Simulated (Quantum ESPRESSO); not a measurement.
# Germanium (Fd-3m): potentials for phonons

Wanted: the same phonon run on Germanium (Fd-3m) at several levels.

Method: DFT LDA, scalar-relativistic, plane waves, PseudoDojo norm-conserving pseudopotentials, in Quantum ESPRESSO 7.5.

Most raw output is cut from this account.

## 1. Starting point

Symmetry: Fd-3m, No. 227, cubic system. Conventional cell: a = 5.658 Å, b = 5.658 Å, c = 5.658 Å, α = 90.00°, β = 90.00°, γ = 90.00°. Ge has 4 Ge at 2.45 Å nearest.

Coordinates:

```cif
data_structure
_symmetry_space_group_name_H-M 'P 1'
_symmetry_Int_Tables_number 1
_cell_length_a 4.0007
_cell_length_b 4.0007
_cell_length_c 4.0007
_cell_angle_alpha 60.000
_cell_angle_beta 60.000
_cell_angle_gamma 60.000
_cell_volume 45.28
loop_
_atom_site_label
_atom_site_type_symbol
_atom_site_fract_x
_atom_site_fract_y
_atom_site_fract_z
_atom_site_occupancy
Ge1 Ge 0.50000 0.50000 0.50000 1
Ge2 Ge 0.25000 0.25000 0.25000 1
```

## 2. A first look

A cheap run with smearing and empty bands tells whether the crystal has a gap, which decides between fixed occupations and smearing later on.

Contents of probe.in:

```
&control
   calculation = 'scf'
   prefix = 'x'
   outdir = './tmp'
   pseudo_dir = './pseudo'
   tprnfor = .true.
   tstress = .true.
   verbosity = 'high'
/
&system
   ibrav = 0
   nat = 2
   ntyp = 1
   ecutwfc = 78.0
   occupations = 'smearing'
   smearing = 'gaussian'
   degauss = 0.01
/
&electrons
   conv_thr = 1.0d-07
   mixing_beta = 0.7
   electron_maxstep = 100
/
ATOMIC_SPECIES
 Ge     72.6300  Ge.upf
CELL_PARAMETERS angstrom
    -2.828910000    0.000000000    2.828910000
     0.000000000    2.828910000    2.828910000
    -2.828910000    2.828910000    0.000000000
ATOMIC_POSITIONS crystal
 Ge     0.500000000   0.500000000   0.500000000
 Ge     0.250000000   0.250000000   0.250000000
K_POINTS automatic
 6 6 6 0 0 0
```

Started as:

```console
OMP_NUM_THREADS=1 mpirun -n 4 pw.x -nk 4 -in probe.in > probe.out
```

The job ended after 5.2 s (4 MPI ranks of Intel Xeon Platinum 8259CL at 2.50GHz (Skylake/Cascade Lake), shared host; 20 s of CPU time).

This step gave:

| Item | Value |
| --- | --- |
| volume per atom | 22.64 Å³ |
| pressure | -1.236 GPa |
| gap on the k-mesh | 0 eV |

No gap opens on this mesh, so smearing is kept; the start stands at -1.2 GPa.

## 3. Relaxation

The relaxation runs at a cutoff a fifth above that of the response, since stress converges more slowly with the basis than frequencies do. Forces and stress are brought to rest with tight thresholds.

Contents of relax.in:

```
&control
   calculation = 'vc-relax'
   prefix = 'x'
   outdir = './tmp'
   pseudo_dir = './pseudo'
   tprnfor = .true.
   tstress = .true.
   forc_conv_thr = 2.0d-05
   etot_conv_thr = 1.0d-07
   nstep = 40
/
&system
   ibrav = 0
   nat = 2
   ntyp = 1
   ecutwfc = 94
   occupations = 'smearing'
   smearing = 'mv'
   degauss = 0.02
/
&electrons
   conv_thr = 1.0d-11
   mixing_beta = 0.7
   electron_maxstep = 100
/
&ions
/
&cell
   press_conv_thr = 0.2
/
ATOMIC_SPECIES
 Ge     72.6300  Ge.upf
CELL_PARAMETERS angstrom
    -2.828910000    0.000000000    2.828910000
     0.000000000    2.828910000    2.828910000
    -2.828910000    2.828910000    0.000000000
ATOMIC_POSITIONS crystal
 Ge     0.500000000   0.500000000   0.500000000
 Ge     0.250000000   0.250000000   0.250000000
K_POINTS automatic
 12 12 12 0 0 0
```

Started as:

```console
OMP_NUM_THREADS=1 mpirun -n 4 pw.x -nk 4 -in relax.in > relax.out
```

Wall time 2.2 min (4 MPI ranks); 8.6 min of CPU time.

The steps of the relaxation:

```csv
step,energy less that of the first step (eV),largest force (eV/Å),pressure (GPa),volume (Å³)
1,0.0000,0.0000,-1.36,45.28
2,-0.0022,0.0000,-0.90,44.96
3,-0.0038,0.0000,-0.19,44.50
4,-0.0039,0.0000,0.00,44.38
5,-0.0039,0.0000,0.00,44.38
6,-0.0039,0.0000,0.00,44.38
```

```csv
"conventional cell, symmetrised",before,after,change
a (Å),5.658,5.620,-0.7 %
b (Å),5.658,5.620,-0.7 %
c (Å),5.658,5.620,-0.7 %
volume (Å³/atom),22.64,22.19,-2.0 %
```

The relaxed structure:

```cif
data_structure
_symmetry_space_group_name_H-M 'P 1'
_symmetry_Int_Tables_number 1
_cell_length_a 3.9740
_cell_length_b 3.9740
_cell_length_c 3.9740
_cell_angle_alpha 60.000
_cell_angle_beta 60.000
_cell_angle_gamma 60.000
_cell_volume 44.38
loop_
_atom_site_label
_atom_site_type_symbol
_atom_site_fract_x
_atom_site_fract_y
_atom_site_fract_z
_atom_site_occupancy
Ge1 Ge 0.50000 0.50000 0.50000 1
Ge2 Ge 0.25000 0.25000 0.25000 1
```

The last row of the table of steps is pw.x's closing run on a basis chosen anew for the final cell, so its energy can jump.

Numbers from this step:

```
volume per atom : 22.19 Å³
pressure        : 0.002 GPa
```

The volume changes by -2.0 % from the cell with which this run began.

## 4. Self-consistent run for the response

Perturbation theory inherits every error of the wavefunctions, so the threshold is set near the limit of the arithmetic. Smearing stays on, as the first look found no gap above 0.3 eV.

Contents of scf.in:

```
&control
   calculation = 'scf'
   prefix = 'x'
   outdir = './tmp'
   pseudo_dir = './pseudo'
   tprnfor = .true.
   tstress = .true.
/
&system
   ibrav = 0
   nat = 2
   ntyp = 1
   ecutwfc = 78.0
   occupations = 'smearing'
   smearing = 'mv'
   degauss = 0.02
/
&electrons
   conv_thr = 1.0d-12
   mixing_beta = 0.7
   electron_maxstep = 100
/
ATOMIC_SPECIES
 Ge     72.6300  Ge.upf
CELL_PARAMETERS angstrom
    -2.810065655    0.000000000    2.810065655
     0.000000000    2.810065655    2.810065655
    -2.810065655    2.810065655    0.000000000
ATOMIC_POSITIONS crystal
 Ge     0.500000000   0.500000000   0.500000000
 Ge     0.250000000   0.250000000   0.250000000
K_POINTS automatic
 12 12 12 0 0 0
```

Started as:

```console
OMP_NUM_THREADS=1 mpirun -n 4 pw.x -nk 4 -in scf.in > scf.out
```

Elapsed: 25 s, on 4 MPI ranks.

This step gave:

- pressure: -0.02300 GPa

The cell stands at -0.023 GPa, close enough for phonons.

## 5. Linear response at Γ

At q = 0 one unit cell holds all displacements; symmetry groups them into irreducible representations that are solved one by one. With smeared occupations no response to a homogeneous field can be asked.

Contents of ph.in:

```
phonons
&inputph
   prefix = 'x'
   outdir = './tmp'
   fildyn = 'g.dyn'
   tr2_ph = 1.0d-18
   alpha_mix(1) = 0.4
   nmix_ph = 8
/
0.000000000000 0.000000000000 0.000000000000
```

Started as:

```console
OMP_NUM_THREADS=1 mpirun -n 4 ph.x -nk 4 -in ph.in > ph.out
```

Run time: 11 min. Hardware: 4 MPI ranks.

Read from the output:

```yaml
largest_acoustic_frequency_at_the_zone_centre_before_the_sum_rule: -2.76 cm⁻¹
highest_optical_zone_centre_mode_no_lo_to_term: 286 cm⁻¹
lowest_optical_zone_centre_mode: 286 cm⁻¹
```

The acoustic modes at Γ come out as far as 2.8 cm⁻¹ from zero, where they should vanish, a small numerical error.

## 6. Modes with the sum rule

A rigid shift of the crystal must cost nothing, but grids and finite bases break this; the acoustic sum rule is imposed before the matrix is diagonalised again.

Contents of dynmat.in:

```
&input
   fildyn = 'g.dyn'
   asr = 'simple'
   fileig = 'dynmat.eig'
/
```

Started as:

```console
dynmat.x -in dynmat.in > dynmat.out
```

It took 0.62 s on 1 thread.

Read from the output:

* highest optical zone-centre mode (no LO-TO term): 286.0 cm⁻¹
* lowest optical zone-centre mode: 286.0 cm⁻¹

Unit eigenvectors of the mass-weighted matrix after the sum rule; no LO-TO term. Modes at Γ:

```csv
mode,frequency (cm⁻¹),symmetry
1,0.0,acoustic
2,0.0,acoustic
3,0.0,acoustic
4,286.0,T2g
5,286.0,T2g
6,286.0,T2g
```

Displacements in mode 4 (286.0 cm⁻¹), the largest set to 1:
```
Ge1  0.00  1.00  0.00
Ge2  0.00 -1.00  0.00
```

The rule moves no optical mode by more than 0.1 cm⁻¹.

## 7. Relaxation, LDA, JTH PAW

Each level has its own equilibrium cell, and frequencies belong to that cell.

The potential files change with the level, under the same file names as before.

This step: DFT LDA, scalar-relativistic, plane waves, JTH PAW pseudopotentials (Quantum ESPRESSO 7.5).

Edit relax.in of step 3 so:

```diff
@@ -15,3 +15,4 @@
    ntyp = 1
-   ecutwfc = 94
+   ecutwfc = 60
+   ecutrho = 300.0
    occupations = 'smearing'
@@ -33,5 +34,5 @@
 CELL_PARAMETERS angstrom
-    -2.828910000    0.000000000    2.828910000
-     0.000000000    2.828910000    2.828910000
-    -2.828910000    2.828910000    0.000000000
+    -2.810065655    0.000000000    2.810065655
+     0.000000000    2.810065655    2.810065655
+    -2.810065655    2.810065655    0.000000000
 ATOMIC_POSITIONS crystal
```

Started as:

```console
OMP_NUM_THREADS=1 mpirun -n 4 pw.x -nk 4 -in relax.in > relax.out
```

The job ended after 5.2 min (4 MPI ranks; 21 min of CPU time).

Step by step:

```csv
step,energy less that of the first step (eV),largest force (eV/Å),pressure (GPa),volume (Å³)
1,0.0000,0.0000,0.30,44.38
2,-0.0001,0.0000,0.19,44.45
3,-0.0002,0.0000,0.08,44.52
4,-0.0002,0.0000,-0.01,44.58
5,-0.0002,0.0000,0.00,44.58
6,-0.0002,0.0000,-0.01,44.58
```

```csv
"conventional cell, symmetrised",before,after,change
a (Å),5.620,5.628,+0.1 %
b (Å),5.620,5.628,+0.1 %
c (Å),5.620,5.628,+0.1 %
volume (Å³/atom),22.19,22.29,+0.4 %
```

The relaxed structure:

```
Ge
1.0
    -2.81425    0.00000    2.81425
     0.00000    2.81425    2.81425
    -2.81425    2.81425    0.00000
Ge
2
Direct
  0.50000 0.50000 0.50000
  0.25000 0.25000 0.25000
```

Numbers from this step:

| Property | Result |
| --- | --- |
| volume per atom | 22.29 Å³ |
| pressure | -0.007000 GPa |

The volume changes by +0.4 % from the cell with which this run began.

## 8. Ground state, LDA, JTH PAW

Edit scf.in of step 4 so:

```diff
@@ -12,3 +12,4 @@
    ntyp = 1
-   ecutwfc = 78.0
+   ecutwfc = 50.0
+   ecutrho = 250.0
    occupations = 'smearing'
@@ -25,5 +26,5 @@
 CELL_PARAMETERS angstrom
-    -2.810065655    0.000000000    2.810065655
-     0.000000000    2.810065655    2.810065655
-    -2.810065655    2.810065655    0.000000000
+    -2.814248563    0.000000000    2.814248563
+     0.000000000    2.814248563    2.814248563
+    -2.814248563    2.814248563    0.000000000
 ATOMIC_POSITIONS crystal
```

Started as:

```console
OMP_NUM_THREADS=1 mpirun -n 4 pw.x -nk 4 -in scf.in > scf.out
```

Elapsed: 25 s, on 4 MPI ranks; 1.7 min of CPU time.

Read from the output:

* pressure: -0.1130 GPa

## 9. Zone-centre response, LDA, JTH PAW

It starts from a fresh copy of the ground state of step 8.

ph.in is that of step 5.

Started as:

```console
OMP_NUM_THREADS=1 mpirun -n 4 ph.x -nk 4 -in ph.in > ph.out
```

Wall time 6.3 min (4 MPI ranks); 25 min of CPU time.

Numbers from this step:

```yaml
largest_acoustic_frequency_at_the_zone_centre_before_the_sum_rule: -7.02 cm⁻¹
highest_optical_zone_centre_mode_no_lo_to_term: 285.4 cm⁻¹
lowest_optical_zone_centre_mode: 285.4 cm⁻¹
```

The acoustic modes at Γ come out as far as 7.0 cm⁻¹ from zero, where they should vanish, a small numerical error.

## 10. Zone-centre analysis, LDA, JTH PAW

dynmat.in is that of step 6.

Started as:

```console
dynmat.x -in dynmat.in > dynmat.out
```

It took 0.6 s on 1 thread.

Unit eigenvectors of the mass-weighted matrix after the sum rule; no LO-TO term. Modes at Γ:

```csv
mode,frequency (cm⁻¹),symmetry
1,0.0,acoustic
2,0.0,acoustic
3,0.0,acoustic
4,285.4,T2g
5,285.4,T2g
6,285.4,T2g
```

With LDA and JTH PAW the highest optical mode lies at 285 cm⁻¹, -0.2 % from the first level, in a cell 0.4 % larger.

## 11. The ladder

Simple sum rule. Levels:

```csv
functional,potentials,ecutwfc (Ry),k mesh,volume (Å³/atom),pressure (GPa),gap (eV),optical mode 1 (cm⁻¹),optical mode 2 (cm⁻¹),optical mode 3 (cm⁻¹),mean ε∞,CPU time (s)
LDA,PseudoDojo norm-conserving,78,12x12x12,22.19,-0.02,0,286,286,286,–,2642
LDA,JTH PAW,50,12x12x12,22.29,-0.11,0,285.4,285.4,285.4,–,1613
```

## 12. Results

* space group after relaxation: Fd-3m
* volume per atom: 22.2 Å³
* highest optical zone-centre mode (no LO-TO term): 286.0 cm⁻¹
* imaginary optical modes at the zone centre, first level (no q mesh in this session): none
* highest listed optical mode, LDA with PseudoDojo NC: 286.0 cm⁻¹
* highest listed optical mode, LDA with JTH PAW: 285.4 cm⁻¹

Counted from their means, the levels span 0.4 % in volume and 0.2 % in the highest listed mode, with one functional throughout. Left out of this account: PBE+D3(BJ) with GBRV ultrasoft, since it is gradient-corrected and no frozen-mode check or second program bears its response out; PBE with PseudoDojo NC, since its response did not finish; PBEsol with PseudoDojo NC, since its response did not finish; Wu-Cohen GGA with GBRV ultrasoft, since it is gradient-corrected and no frozen-mode check or second program bears its response out; vdW-DF-cx with GBRV ultrasoft, since it is gradient-corrected and no frozen-mode check or second program bears its response out. What is said of the levels holds for those shown. At the LDA level the optical modes of Germanium (Fd-3m) at the zone centre lie at 286 cm⁻¹. These are harmonic frequencies at zero temperature: anharmonic shifts and linewidths and thermal expansion are left out. In a metal the frequencies hang on the k mesh and the smearing, most of all near Kohn anomalies. This level closes the gap of a semiconductor at Γ; on a mesh that holds Γ the partly filled states there soften the zone-centre modes by up to a few per cent.

[Host names and launcher messages were left out of these logs when they were recorded.]

[Logs are printed without paths, hosts, clocks, repeated set-up lines and the standing remarks that a program may print on its own settings, such as how far it seeks lower states.]

[Hosts, paths, dates, database ids (printed as entryN), source tags and the programs' standing remarks are cut or masked in the printed files.]
